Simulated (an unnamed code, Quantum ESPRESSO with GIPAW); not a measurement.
# From a shielding tensor to span, skew and asymmetry: 77Se in SnSe2

A GIPAW calculation (PBEsol, plane-wave PAW, Quantum ESPRESSO with GIPAW in a patched development version; no macroscopic shape term) gives this shielding tensor, in ppm and Cartesian axes, for one Se site of SnSe2 (atom 2; bound to Sn3; site symmetry 3m):

```
     58.28        0.00        0.00
      0.00       58.28        0.00
      0.00        0.00     -788.32
```

The cell is the P-3m1 form of a database entry, atoms relaxed, static and at 0 K, with no spin-orbit coupling beside its heavy atoms.

**Task.** Find the isotropic shielding, the principal values, span and skew, and the reduced anisotropy and asymmetry.

1. The isotropic value is a third of the trace: (58.28 + 58.28 − 788.32) / 3 = -223.9 ppm.

2. Line positions depend to first order on the symmetric part alone, (σ + σᵀ)/2, which here differs from the tensor by rounding at most. Less the isotropic value it is

```
    282.20        0.00        0.00
      0.00      282.20        0.00
      0.00        0.00     -564.40
```

3. For this traceless matrix D, let p = tr(D²)/6 = 79637 and q = det(D)/2 = -22473516. With φ = arccos(q / p^(3/2)) / 3 = 60.00°, the eigenvalues are 2√p cos(φ + 120°·m): 282.2, 282.2 and -564.4. So σ11 = -788.3, σ22 = 58.3 and σ33 = 58.3 ppm.

4. Span Ω = σ33 − σ11 = 846.6 ppm. Skew κ = 3(σ_iso − σ22)/Ω = -1.00.

5. In the Haeberlen order, zz is the value farthest from σ_iso (-788.3), yy the nearest (58.3). The reduced anisotropy is σ_zz − σ_iso = -564.4 ppm and η = (σ_yy − σ_xx)/(σ_zz − σ_iso) = 0.00. η = 0 and κ = ±1 follow from the axis through the site.

6. From the shielding alone, a static powder pattern of a rigid site is 846.6 ppm wide, with its peak 0.0 ppm from the most shielded edge.

Measured cost of this study's runs, whether or not they are used above (PBEsol, SnSe2, 3 atoms, k-mesh 13×13×7, cutoff 65 Ry), all on 4 MPI ranks of Arm Neoverse V1, shared host:

| program | run | wall time |
| --- | --- | --- |
| Quantum ESPRESSO's pw.x | SCF | 3.2 min |
| Quantum ESPRESSO's gipaw.x | NMR shieldings | 84 min |

Each time is that of one step. Some steps read the files of earlier runs, which need not all be listed here.

[Banner, clock, file and message-heading lines were taken out of the pw.x and gipaw.x logs.]

[Logs are printed without paths, hosts, clocks, repeated set-up lines and the standing remarks that a program may print on its own settings, such as how far it seeks lower states.]

[Hosts, paths, dates, database ids (printed as entryN), source tags and the programs' standing remarks are cut or masked in the printed files.]

[This study's Quantum ESPRESSO runs used a patched development version (8.0dev).]
